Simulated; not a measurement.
## YCr2Si2C: which magnetic order is lowest

A self-consistent run ends on one state, which hangs on the start. Several orders of YCr2Si2C are therefore started and their energies compared.

Calculated with an electronic-structure code; LDA; plane-wave spin-polarised DFT, collinear, default PAW files, self-consistent single point.

## 1. Set-up

It takes space group P4/mmm (No. 123, tetragonal). Conventional cell: a = 3.965 Å, b = 3.965 Å, c = 5.257 Å, α = 90.00°, β = 90.00°, γ = 90.00°. Nearest to Y lie 2 C at 2.63 Å and 8 Si at 3.05 Å. Nearest to Cr lie 2 C at 1.98 Å and 4 Si at 2.44 Å. Si has 2 Si at 2.41 to 2.85 Å and 4 Cr at 2.44 Å and 4 Y at 3.05 Å nearest. Nearest to C lie 4 Cr at 1.98 Å and 2 Y at 2.63 Å. Farther neighbours are not listed.

## 2. Order 1, typed as ferro ++

The first start has every moment pointing the same way.

input.yaml reads:

```yaml
crystal:
  lattice:
    - [3.965421, 0.0, 0.0]
    - [0.0, 3.965421, 0.0]
    - [0.0, 0.0, 5.256871]
  atoms:
    - { symbol: "Y", position: [0.0, 0.0, 0.5] }
    - { symbol: Cr, position: [0.0, 0.5, 0.0], spin: 2.5 }
    - { symbol: Cr, position: [0.5, 0.0, 0.0], spin: 2.5 }
    - { symbol: Si, position: [0.5, 0.5, 0.271013] }
    - { symbol: Si, position: [0.5, 0.5, 0.728987] }
    - { symbol: C, position: [0.0, 0.0, 0.0] }
magnetization:
  spin_polarized: true
kpoints:
  mp_grid: { grid: [8, 8, 6] }
hamiltonian:
  xc: lda
scf:
  occupations: { method: fermi_dirac, width: 0.05 }
  lower_state_search: "off"
checkpoint:
  write: ground.run
  compress: false
  write_wavefunctions: false
  write_every: 100000
```

The run is started by

```console
dft run input.yaml --threads 4 --pin off --max-ram 8192MiB --backend cpu --events-out ev --progress --plain --runs-dir out
```

Numbers of over 12 decimals in the logs are rounded to 6 here.

What it wrote:

```text
Engine: dft, aarch64-unknown-linux-gnu
Pseudopotentials: kind: paw
Pseudopotential: Y, paw, valence charge 11, recommended cutoff 420 eV (normal), Y.paw
Pseudopotential: Cr, paw, valence charge 14, recommended cutoff 420 eV (normal), Cr.paw
Pseudopotential: Si, paw, valence charge 4, recommended cutoff 420 eV (normal), Si.paw
Pseudopotential: C, paw, valence charge 4, recommended cutoff 420 eV (normal), C.paw
Functional definition: SPW92
  exchange = slater_x
  correlation = pw_c
Crystal: 6 atoms, lattice volume = 82.662 Å³
Basis set: ecut = 420 eV, 1617 PW (Γ)
Bands: 34, of which v1, the nominal top of the filled ones, is band 26 counted from 1 (25 counted from 0)
Symmetry: 16 space group operations
Space group: P4/mmm (ITA 123), of the structure as read, at distance tolerance 4.4e-5 Å
Magnetic group: BNS 123.339 (UNI 999), of the structure as read, at distance tolerance 4.4e-5 Å
k-points: 60 of 384
Non-local potential: Y, projectors of the file, l = 0: 3, l = 1: 2, l = 2: 2, l = 3: 1
Non-local potential: Cr, projectors of the file, l = 0: 3, l = 1: 2, l = 2: 3, l = 3: 1
Non-local potential: Si, projectors of the file, l = 0: 2, l = 1: 2, l = 2: 2
Non-local potential: C, projectors of the file, l = 0: 2, l = 1: 2, l = 2: 1
PAW form: soft (Blöchl's): semilocal exchange-correlation on the pseudo side does not see the compensation charge
PAW frozen core: Y, regenerated for the run's functional, and the local potential with it (the file was generated under x = pbe(κ = 0.804, μ = 0.219515), c = pbe(β = 0.066725))
PAW frozen core: Cr, regenerated for the run's functional, and the local potential with it (the file was generated under x = pbe(κ = 0.804, μ = 0.219515), c = pbe(β = 0.066725))
PAW frozen core: Si, regenerated for the run's functional, and the local potential with it (the file was generated under x = pbe(κ = 0.804, μ = 0.219515), c = pbe(β = 0.066725))
PAW frozen core: C, regenerated for the run's functional, and the local potential with it (the file was generated under x = pbe(κ = 0.804, μ = 0.219515), c = pbe(β = 0.066725))
PAW one-centre angular grid: Y, 590 points (default); XC on 64 Gauss nodes
PAW one-centre angular grid: Cr, 590 points (default); XC on 64 Gauss nodes
PAW one-centre angular grid: Si, 110 points (default); XC on 64 Gauss nodes
PAW one-centre angular grid: C, 110 points (default); XC on 64 Gauss nodes
Initial density: superposition of atomic densities (chi_scale 0.1, normalization cell, long waves kept (reshape's long-wave potential 0.03 eV rms))
Starting moments: Σ|m| = 5 μB on 2 of 6 sites
Initial wavefunctions: pseudopotential atomic-orbital guess
Functional: x = slater, c = lda
SCF iter   1: F=—  HF=-11864.156691 eV  |F-HF|=—  |Δ(HF+E_count)|=         —  Δρ=2.35e-1 (↑2.35e-1 ↓5.54e-2)  dr2=8.10e1  dr2_m=8.19e0  M=1.165 μB ∫|m|=1.532 μB  β_m=0.30  ethr=3.10e-3  ⟨swp⟩=6.2  Hψ=16440  notcnv=0
preconditioner: auto → Kerker (q_TF=auto, 2.517 Å⁻¹)  [metal: Δε(μ)=0.025 eV  Ē_g=7.378 eV  σ=0.050 eV  W_gap=0.12  n_scr=20 (ndim 8)  ℏωp=21.2 eV  f_vac=0.000  D(μ)=3.62/eV (n_scr^D=28)]
spin=Collinear: Kerker preconditioning applied to the charge; magnetization (m = ρ↑ − ρ↓) channel mixes plain (no charge-response kernel on spin).
SCF iter   2: F=—  HF=-11855.113099 eV  |F-HF|=—  |Δ(HF+E_count)|=    9.04e0  Δρ=5.45e-2 (↑2.87e-2 ↓5.45e-2)  dr2=1.00e0  dr2_m=9.82e-1  M=2.280 μB ∫|m|=2.888 μB  β_m=0.30  ethr=3.10e-3  ⟨swp⟩=4.0  Hψ=11337  notcnv=0  defer=175
SCF iter   3: F=—  HF=-11854.963867 eV  |F-HF|=—  |Δ(HF+E_count)|=   1.49e-1  Δρ=3.80e-2 (↑3.80e-2 ↓3.10e-2)  dr2=4.43e-1  dr2_m=7.72e-1  M=2.127 μB ∫|m|=2.641 μB  β_m=0.30  ethr=1.96e-3  ⟨swp⟩=2.7  Hψ=7515  notcnv=0  defer=171
SCF iter   4: F=—  HF=-11855.030929 eV  |F-HF|=—  |Δ(HF+E_count)|=   6.71e-2  Δρ=3.62e-2 (↑1.38e-2 ↓3.62e-2)  dr2=9.05e-1  dr2_m=4.24e-1  M=1.995 μB ∫|m|=2.587 μB  β_m=0.30  ethr=8.69e-4  ⟨swp⟩=3.2  Hψ=8020  notcnv=0  defer=171
SCF iter   5: F=—  HF=-11855.004713 eV  |F-HF|=—  |Δ(HF+E_count)|=   2.62e-2  Δρ=2.18e-2 (↑2.18e-2 ↓1.96e-2)  dr2=1.43e-2  dr2_m=3.23e-1  M=1.914 μB ∫|m|=2.420 μB  β_m=0.30  ethr=8.69e-4  ⟨swp⟩=2.1  Hψ=6317  notcnv=0  defer=170
SCF iter   6: F=—  HF=-11855.025561 eV  |F-HF|=—  |Δ(HF+E_count)|=   2.08e-2  Δρ=1.72e-2 (↑1.72e-2 ↓1.60e-2)  dr2=3.79e-3  dr2_m=2.08e-1  M=1.843 μB ∫|m|=2.329 μB  β_m=0.30  ethr=2.81e-5  ⟨swp⟩=2.1  Hψ=7834  notcnv=0  defer=171
SCF iter   7: F=—  HF=-11855.046884 eV  |F-HF|=—  |Δ(HF+E_count)|=   2.13e-2  Δρ=1.50e-2 (↑1.50e-2 ↓1.28e-2)  dr2=4.40e-3  dr2_m=1.46e-1  M=1.769 μB ∫|m|=2.235 μB  β_m=0.30  ethr=7.44e-6  ⟨swp⟩=2.1  Hψ=5748  notcnv=0  defer=171
Mixer restart at iter 7: flushing history
spin-set hold released at iteration 7 (site moments contracting): the magnetisation degrees of freedom join the quasi-Newton model from the next iteration; the mixer history was flushed
SCF iter   8: F=—  HF=-11855.061653 eV  |F-HF|=—  |Δ(HF+E_count)|=   1.48e-2  Δρ=1.16e-2 (↑1.16e-2 ↓1.15e-2)  dr2=8.94e-4  dr2_m=1.01e-1  M=1.706 μB ∫|m|=2.157 μB  β_m=0.53  ethr=7.44e-6  ⟨swp⟩=1.5  Hψ=5692  notcnv=0  defer=171
SCF iter   9: F=—  HF=-11855.112644 eV  |F-HF|=—  |Δ(HF+E_count)|=   5.10e-2  Δρ=1.35e-2 (↑1.35e-2 ↓1.75e-3)  dr2=1.70e-1  dr2_m=3.71e-2  M=1.403 μB ∫|m|=1.767 μB  β_m=0.49  ethr=1.75e-6  ⟨swp⟩=2.5  Hψ=8771  notcnv=0  defer=171
SCF iter  10: F=—  HF=-11855.106769 eV  |F-HF|=—  |Δ(HF+E_count)|=   5.88e-3  Δρ=2.96e-3 (↑2.53e-3 ↓2.96e-3)  dr2=1.16e-3  dr2_m=5.24e-3  M=1.227 μB ∫|m|=1.550 μB  β_m=0.75  ethr=1.75e-6  ⟨swp⟩=3.1  Hψ=9439  notcnv=0  defer=195
SCF iter  11: F=—  HF=-11855.112859 eV  |F-HF|=—  |Δ(HF+E_count)|=   6.09e-3  Δρ=1.57e-3 (↑1.43e-3 ↓1.57e-3)  dr2=2.33e-4  dr2_m=1.58e-3  M=1.085 μB ∫|m|=1.345 μB  β_m=0.87  ethr=1.75e-6  ⟨swp⟩=2.5  Hψ=7688  notcnv=0  defer=185
SCF iter  12: F=—  HF=-11855.115524 eV  |F-HF|=—  |Δ(HF+E_count)|=   2.66e-3  Δρ=3.39e-4 (↑3.39e-4 ↓3.09e-4)  dr2=2.89e-5  dr2_m=7.42e-5  M=0.927 μB ∫|m|=1.114 μB  β_m=0.94  ethr=4.57e-7  ⟨swp⟩=2.9  Hψ=8203  notcnv=0  defer=183
SCF iter  13: F=—  HF=-11855.115634 eV  |F-HF|=—  |Δ(HF+E_count)|=   1.10e-4  Δρ=2.64e-4 (↑2.64e-4 ↓1.25e-4)  dr2=1.63e-4  dr2_m=5.10e-6  M=0.888 μB ∫|m|=1.060 μB  β_m=0.88  ethr=5.68e-8  ⟨swp⟩=2.5  Hψ=7289  notcnv=0  defer=182
SCF iter  14: F=—  HF=-11855.115622 eV  |F-HF|=—  |Δ(HF+E_count)|=   1.21e-5  Δρ=2.71e-5 (↑1.69e-5 ↓2.71e-5)  dr2=8.32e-7  dr2_m=1.10e-7  M=0.883 μB ∫|m|=1.053 μB  β_m=0.85  ethr=5.68e-8  ⟨swp⟩=2.0  Hψ=5988  notcnv=0  defer=182
SCF iter  15: F=—  HF=-11855.115622 eV  |F-HF|=—  |Δ(HF+E_count)|=   7.95e-8  Δρ=1.72e-5 (↑1.72e-5 ↓1.28e-5)  dr2=7.98e-7  dr2_m=1.29e-8  M=0.881 μB ∫|m|=1.052 μB  β_m=0.92  ethr=1.63e-9  ⟨swp⟩=2.0  Hψ=6759  notcnv=0  defer=182
iter 16 did not close the SCF: its close was put off for a magnetic moment that had not settled (scf_convergence_deferred on its scf_iter line)
SCF iter  16: F=-11855.115621 eV  HF=-11855.115621 eV  |F-HF|=4.87e-8  |Δ(HF+E_count)|=   6.57e-8  Δρ=5.52e-6 (↑5.52e-6 ↓1.50e-6)  dr2=5.52e-8  dr2_m=3.93e-9  M=0.882 μB ∫|m|=1.052 μB  β_m=0.87  ethr=1.96e-10  ⟨swp⟩=7.2  Hψ=13577  notcnv=0
SCF iter  17: F=-11855.115621 eV  HF=-11855.115621 eV  |F-HF|=6.60e-9  |Δ(HF+E_count)|=   1.52e-9  Δρ=1.77e-6 (↑1.77e-6 ↓8.02e-7)  dr2=7.44e-9  dr2_m=2.64e-10  M=0.881 μB ∫|m|=1.052 μB  ethr=1.08e-10  ⟨swp⟩=1.0  Hψ=8821  notcnv=0
SCF 1 converged in 17 iterations: F = -11855.115621 eV  dr2 = 7.44e-9
  greatest PAW one-centre occupation: 1.000 electrons in one spin orbital (limit 2), on the Cr atom at site 2 (counted from 0), in its partial waves of l = 0
SCF converged after 17 iterations
Magnetization: 0.8813 μB (25.9407 up, 25.0593 down)
Absolute magnetization: 1.0518 μB (∫|ρ↑−ρ↓|, with the PAW one-centre terms)
Spin contamination: 0.0220 ħ² per cell (⟨S²⟩ above its minimum at these occupations)
Per-site moments (μB) at R_I (Å): [(-0.00483422, 1.08422964375), (0.389001, 0.81786808125), (0.389001, 0.81786808125), (-0.00878884, 0.993098), (-0.00878884, 0.993098), (-0.037690, 0.81786808125)]
Free energy (F): -11855.115621 eV
Harris-Foulkes:  -11855.115621 eV  (|F-HF|=6.60e-9)
Internal energy: -11855.074603 eV  (E = F + TS)
E sigma→0 (E₀):  -11855.095112 eV
Entropy (-TS):   -0.041018 eV (-6.836 meV/atom)
Fermi energy:    13.498907 eV
--- Per-component energies (eV) ---
  E_band       = -437.851113
  E_kinetic    = 1167.873602
  E_local      = -4564.606896  (includes V_loc(G=0)·N_el)
  E_nonlocal   = 301.413571
  E_hartree    = 1960.866866
  E_xc         = -611.226631
  E_vxc        = -714.203452  (∫ρ·V_xc dr)
  E_paw        = -6069.978741  (= ΣΔE_a)
  E_vpaw       = -550.069034  (= ΣTr[D̂ρ^β])
  E_aug_tail   = 0.000672  (compensation charges beyond the density's cutoff)
  E_ewald      = -4040.708375
  E_core_change = 1.291329  (= ΣΔE_core)
  E_smearing   = -0.041018  (= −TS)
  E_closure    = 0.000000  (closes the sum)
  Σ components = -11855.115621   (vs F -11855.115621, Δ=0.00e0)
```

Elapsed: 11 s, on 4 threads of Arm Neoverse V1, shared host; peak memory 0.55 GiB.

Reading the cycles: dr2 is the Hartree energy of the density residual (eV), the measure of convergence; HF is the Harris–Foulkes estimate of the energy, which meets the free energy F at convergence.

Site moment by atom:

```
atom  site moment (μB)
  Y1            -0.005
 Cr2             0.389
 Cr3             0.389
 Si4            -0.009
 Si5            -0.009
  C6            -0.038
```

The run ends ferromagnetic, with moments up to 0.389 μB.

## 3. Start 2: antiferro +−

Now an order with opposed moments, at the same cutoff and smearing.

input.yaml, as its differences from that of step 2:

```diff
@@ -8,3 +8,3 @@
     - { symbol: Cr, position: [0.0, 0.5, 0.0], spin: 2.5 }
-    - { symbol: Cr, position: [0.5, 0.0, 0.0], spin: 2.5 }
+    - { symbol: Cr, position: [0.5, 0.0, 0.0], spin: -2.5 }
     - { symbol: Si, position: [0.5, 0.5, 0.271013] }
```

What it wrote:

```text
[...]
Crystal: 6 atoms, lattice volume = 82.662 Å³
Basis set: ecut = 420 eV, 1617 PW (Γ)
Bands: 34, of which v1, the nominal top of the filled ones, is band 26 counted from 1 (25 counted from 0)
Symmetry: 8 space group operations
[...]
k-points: 100 of 384
[...]
Starting moments: Σ|m| = 5 μB on 2 of 6 sites
Starting magnetic order: altermagnet, d-wave, planar spin-momentum locking; spin-degenerate planes through Γ normal to [1 -1 0], [1 1 0] of the run's lattice
[...]
SCF iter   1: F=—  HF=-11864.309633 eV  |F-HF|=—  |Δ(HF+E_count)|=         —  Δρ=1.68e-1 (↑1.68e-1 ↓1.68e-1)  dr2=8.01e1  dr2_m=7.60e0  M=-0.000 μB ∫|m|=1.633 μB  β_m=0.30  ethr=3.10e-3  ⟨swp⟩=6.1  Hψ=27861  notcnv=0  defer=4
[...]
SCF iter  25: F=-11855.110360 eV  HF=-11855.110360 eV  |F-HF|=1.82e-12  |Δ(HF+E_count)|=  6.29e-10  Δρ=1.28e-7 (↑1.10e-7 ↓1.28e-7)  dr2=2.74e-12  dr2_m=1.00e-11  M=-0.000 μB ∫|m|=0.000 μB  ethr=1.00e-12  ⟨swp⟩=1.0  Hψ=19269  notcnv=0
WARN: the starting moments were not kept: the SCF closed with an absolute magnetisation of 6.0e-5 μB, where they sum to 5 μB in size (2 sites). That is at most 0.1 of that sum. Measured as dr2_m measures the in/out step, that magnetisation stands 1.6e-9 eV from none, at or under the dr2_threshold of 1.0e-7 eV: it is no larger than a step whose dr2_m would equal this threshold. The system may hold no moment; this SCF  [...]
SCF 1 converged in 25 iterations: F = -11855.110360 eV  dr2 = 2.74e-12
[...]
SCF converged after 25 iterations
Magnetization: -0.0001 μB (25.5000 up, 25.5000 down)
Absolute magnetization: 0.0001 μB (∫|ρ↑−ρ↓|, with the PAW one-centre terms)
[...]
Per-site moments (μB) at R_I (Å): [(2.7726663681611616e-7, 1.08422964375), (-2.1900210552870946e-5, 0.81786808125), (-2.3475329532140797e-5, 0.81786808125), (4.492138607442976e-7, 0.993098), (4.492138607962393e-7, 0.993098), (1.986355545562808e-6, 0.81786808125)]
Free energy (F): -11855.110360 eV
[...]
Internal energy: -11855.064093 eV  (E = F + TS)
E sigma→0 (E₀):  -11855.087226 eV
Entropy (-TS):   -0.046267 eV (-7.711 meV/atom)
Fermi energy:    13.514993 eV
[...]
```

The job ended after 26 s (4 threads; peak memory 0.68 GiB; 1.7 min of CPU time).

The site moment vanishes on all atoms.

The run ends non-magnetic by the rule used here (no moment over 0.15 μB; the largest is 0.000), 0.877 meV an atom above the first run in free energy.

## 4. Run 3 (antiferro q=(0,0,1/2) +−+−)

Wavevectors q are in fractions of the reciprocal vectors of the first cell as typed.

The cell is doubled to 12 atoms to hold this order.

input.yaml, the sections that differ from step 3:

```yaml
crystal:
  lattice:
    - [3.965421, 0.0, 0.0]
    - [0.0, 3.965421, 0.0]
    - [0.0, 0.0, 10.513742]
  atoms:
    - { symbol: "Y", position: [0.0, 0.0, 0.25] }
    - { symbol: "Y", position: [0.0, 0.0, 0.75] }
    - { symbol: Cr, position: [0.0, 0.5, 0.0], spin: 2.5 }
    - { symbol: Cr, position: [0.0, 0.5, 0.5], spin: -2.5 }
    - { symbol: Cr, position: [0.5, 0.0, 0.0], spin: 2.5 }
    - { symbol: Cr, position: [0.5, 0.0, 0.5], spin: -2.5 }
    - { symbol: Si, position: [0.5, 0.5, 0.1355065] }
    - { symbol: Si, position: [0.5, 0.5, 0.6355065] }
    - { symbol: Si, position: [0.5, 0.5, 0.3644935] }
    - { symbol: Si, position: [0.5, 0.5, 0.8644935] }
    - { symbol: C, position: [0.0, 0.0, 0.0] }
    - { symbol: C, position: [0.0, 0.0, 0.5] }
kpoints:
  mp_grid: { grid: [8, 8, 3] }
# magnetization, hamiltonian, scf, checkpoint: as in step 3
```

What it wrote:

```text
[...]
Crystal: 12 atoms, lattice volume = 165.324 Å³
Basis set: ecut = 420 eV, 3243 PW (Γ)
Bands: 68, of which v1, the nominal top of the filled ones, is band 51 counted from 1 (50 counted from 0)
[... 1 set-up line left out ...]
[...]
k-points: 30 of 192
[...]
Starting moments: Σ|m| = 10 μB on 4 of 12 sites
[...]
Free energy (F): -23710.222084 eV
[...]
Internal energy: -23710.127330 eV  (E = F + TS)
E sigma→0 (E₀):  -23710.174707 eV
Entropy (-TS):   -0.094753 eV (-7.896 meV/atom)
Fermi energy:    13.501334 eV
[...]
[key lines of the parts left out:]
SCF converged after 20 iterations
Magnetization: 0.0000 μB (51.0000 up, 51.0000 down)
```

Wall time 16 s (4 threads); peak memory 0.86 GiB.

Site moment by atom:

```
atom  site moment (μB)
  Y1             0.000
  Y2             0.000
 Cr3             0.363
 Cr4            -0.363
 Cr5             0.363
 Cr6            -0.363
 Si7            -0.006
 Si8             0.006
 Si9             0.006
Si10            -0.006
 C11            -0.035
 C12             0.035
```

The run ends antiferromagnetic, with moments up to 0.363 μB, 0.763 meV an atom above the first run in free energy.

## 5. Order 4, typed as antiferro q=(0,1/2,0) +−+−

The density is converged from the given moments; the state reached depends on that start.

The cell is doubled to 12 atoms to hold this order.

This run holds the same structure in another cell (b 3.965 → 7.931 Å, c 10.514 → 5.257 Å).

input.yaml, the sections that differ from step 4:

```yaml
crystal:
  lattice:
    - [3.965421, 0.0, 0.0]
    - [0.0, 7.930842, 0.0]
    - [0.0, 0.0, 5.256871]
  atoms:
    - { symbol: "Y", position: [0.0, 0.0, 0.5] }
    - { symbol: "Y", position: [0.0, 0.5, 0.5] }
    - { symbol: Cr, position: [0.0, 0.25, 0.0], spin: 2.5 }
    - { symbol: Cr, position: [0.0, 0.75, 0.0], spin: -2.5 }
    - { symbol: Cr, position: [0.5, 0.0, 0.0], spin: 2.5 }
    - { symbol: Cr, position: [0.5, 0.5, 0.0], spin: -2.5 }
    - { symbol: Si, position: [0.5, 0.25, 0.271013] }
    - { symbol: Si, position: [0.5, 0.75, 0.271013] }
    - { symbol: Si, position: [0.5, 0.25, 0.728987] }
    - { symbol: Si, position: [0.5, 0.75, 0.728987] }
    - { symbol: C, position: [0.0, 0.0, 0.0] }
    - { symbol: C, position: [0.0, 0.5, 0.0] }
kpoints:
  mp_grid: { grid: [8, 4, 6] }
# magnetization, hamiltonian, scf, checkpoint: as in step 4
```

What it wrote:

```text
[...]
Crystal: 12 atoms, lattice volume = 165.324 Å³
Basis set: ecut = 420 eV, 3235 PW (Γ)
Bands: 68, of which v1, the nominal top of the filled ones, is band 51 counted from 1 (50 counted from 0)
Symmetry: 4 space group operations
[...]
k-points: 60 of 192 (time reversal used)
[...]
Starting moments: Σ|m| = 10 μB on 4 of 12 sites
[...]
Free energy (F): -23710.220720 eV
[...]
Internal energy: -23710.128185 eV  (E = F + TS)
E sigma→0 (E₀):  -23710.174453 eV
Entropy (-TS):   -0.092534 eV (-7.711 meV/atom)
Fermi energy:    13.514989 eV
[...]
[key lines of the parts left out:]
SCF converged after 24 iterations
Magnetization: 0.0000 μB (51.0000 up, 51.0000 down)
```

The job ended after 53 s (4 threads; peak memory 1 GiB; 3.5 min of CPU time).

The run ends non-magnetic by the rule used here (no moment over 0.15 μB; the largest is 0.000), 0.877 meV an atom above the first run in free energy.

## 6. Energies of the orders

Lowest of the starts tried; no proof of the ground state; «order kept» is no where a typed moment turned over or fell under 0.15 μB. Ranking, by row:

```
               typed order        final state  order kept  energy over the lowest (meV an atom)  energy (meV a magnetic atom)  largest moment (μB)  net moment (μB a cell)  atoms
                  ferro ++      ferromagnetic         yes                                     0                             0                0.389                   0.881      6
antiferro q=(0,0,1/2) +-+-  antiferromagnetic         yes                                 0.763                          2.29                0.363                       0     12
              antiferro +-       non-magnetic          no                                 0.877                         2.631                    0                       0      6
antiferro q=(0,1/2,0) +-+-       non-magnetic          no                                 0.877                         2.631                    0                       0     12
```

## 7. What came out

| Property | Result |
| --- | --- |
| lowest state found | ferromagnetic (typed ferro ++) |
| largest site moment in that state | 0.389 μB |
| net moment a cell in that state | 0.88 μB |
| next state | antiferromagnetic, 2.29 meV a magnetic atom higher |

What this shows: Of the runs that finished, the ferromagnetic state from the start «ferro ++» lies lowest, with moments up to 0.389 μB, 2.3 meV a magnetic atom below the next, an antiferromagnetic state. 2 of 4 starts lost or turned typed moments, so their energies belong to the state reached, not the one typed. These are free energies at a smearing of 0.05 eV.

**Limits.** Only free energies at a smearing of 0.05 eV are compared; with states at the Fermi level the differences shift at zero width. Only the starts of this study were tried, which is no proof of the ground state: further patterns and wavevectors are not in the ranking. The cell is a computed entry of a database, at its computed volume; whether it is the phase that this substance takes at low temperature was not checked, so the results belong to this structure alone. The program's own search for lower states was off in the run that this rests on.

[Logs and program files are shortened in this print: banners, set-up blocks, solver, clock and traceback lines can be left out without a mark of their own.]

[Logs are printed without paths, hosts, clocks, repeated set-up lines and the standing remarks that a program may print on its own settings, such as how far it seeks lower states.]

[Hosts, paths, dates, database ids (printed as entryN), source tags and the programs' standing remarks are cut or masked in the printed files.]

[Where a cell is said to come from a database of computed structures, the database is the Materials Project.]
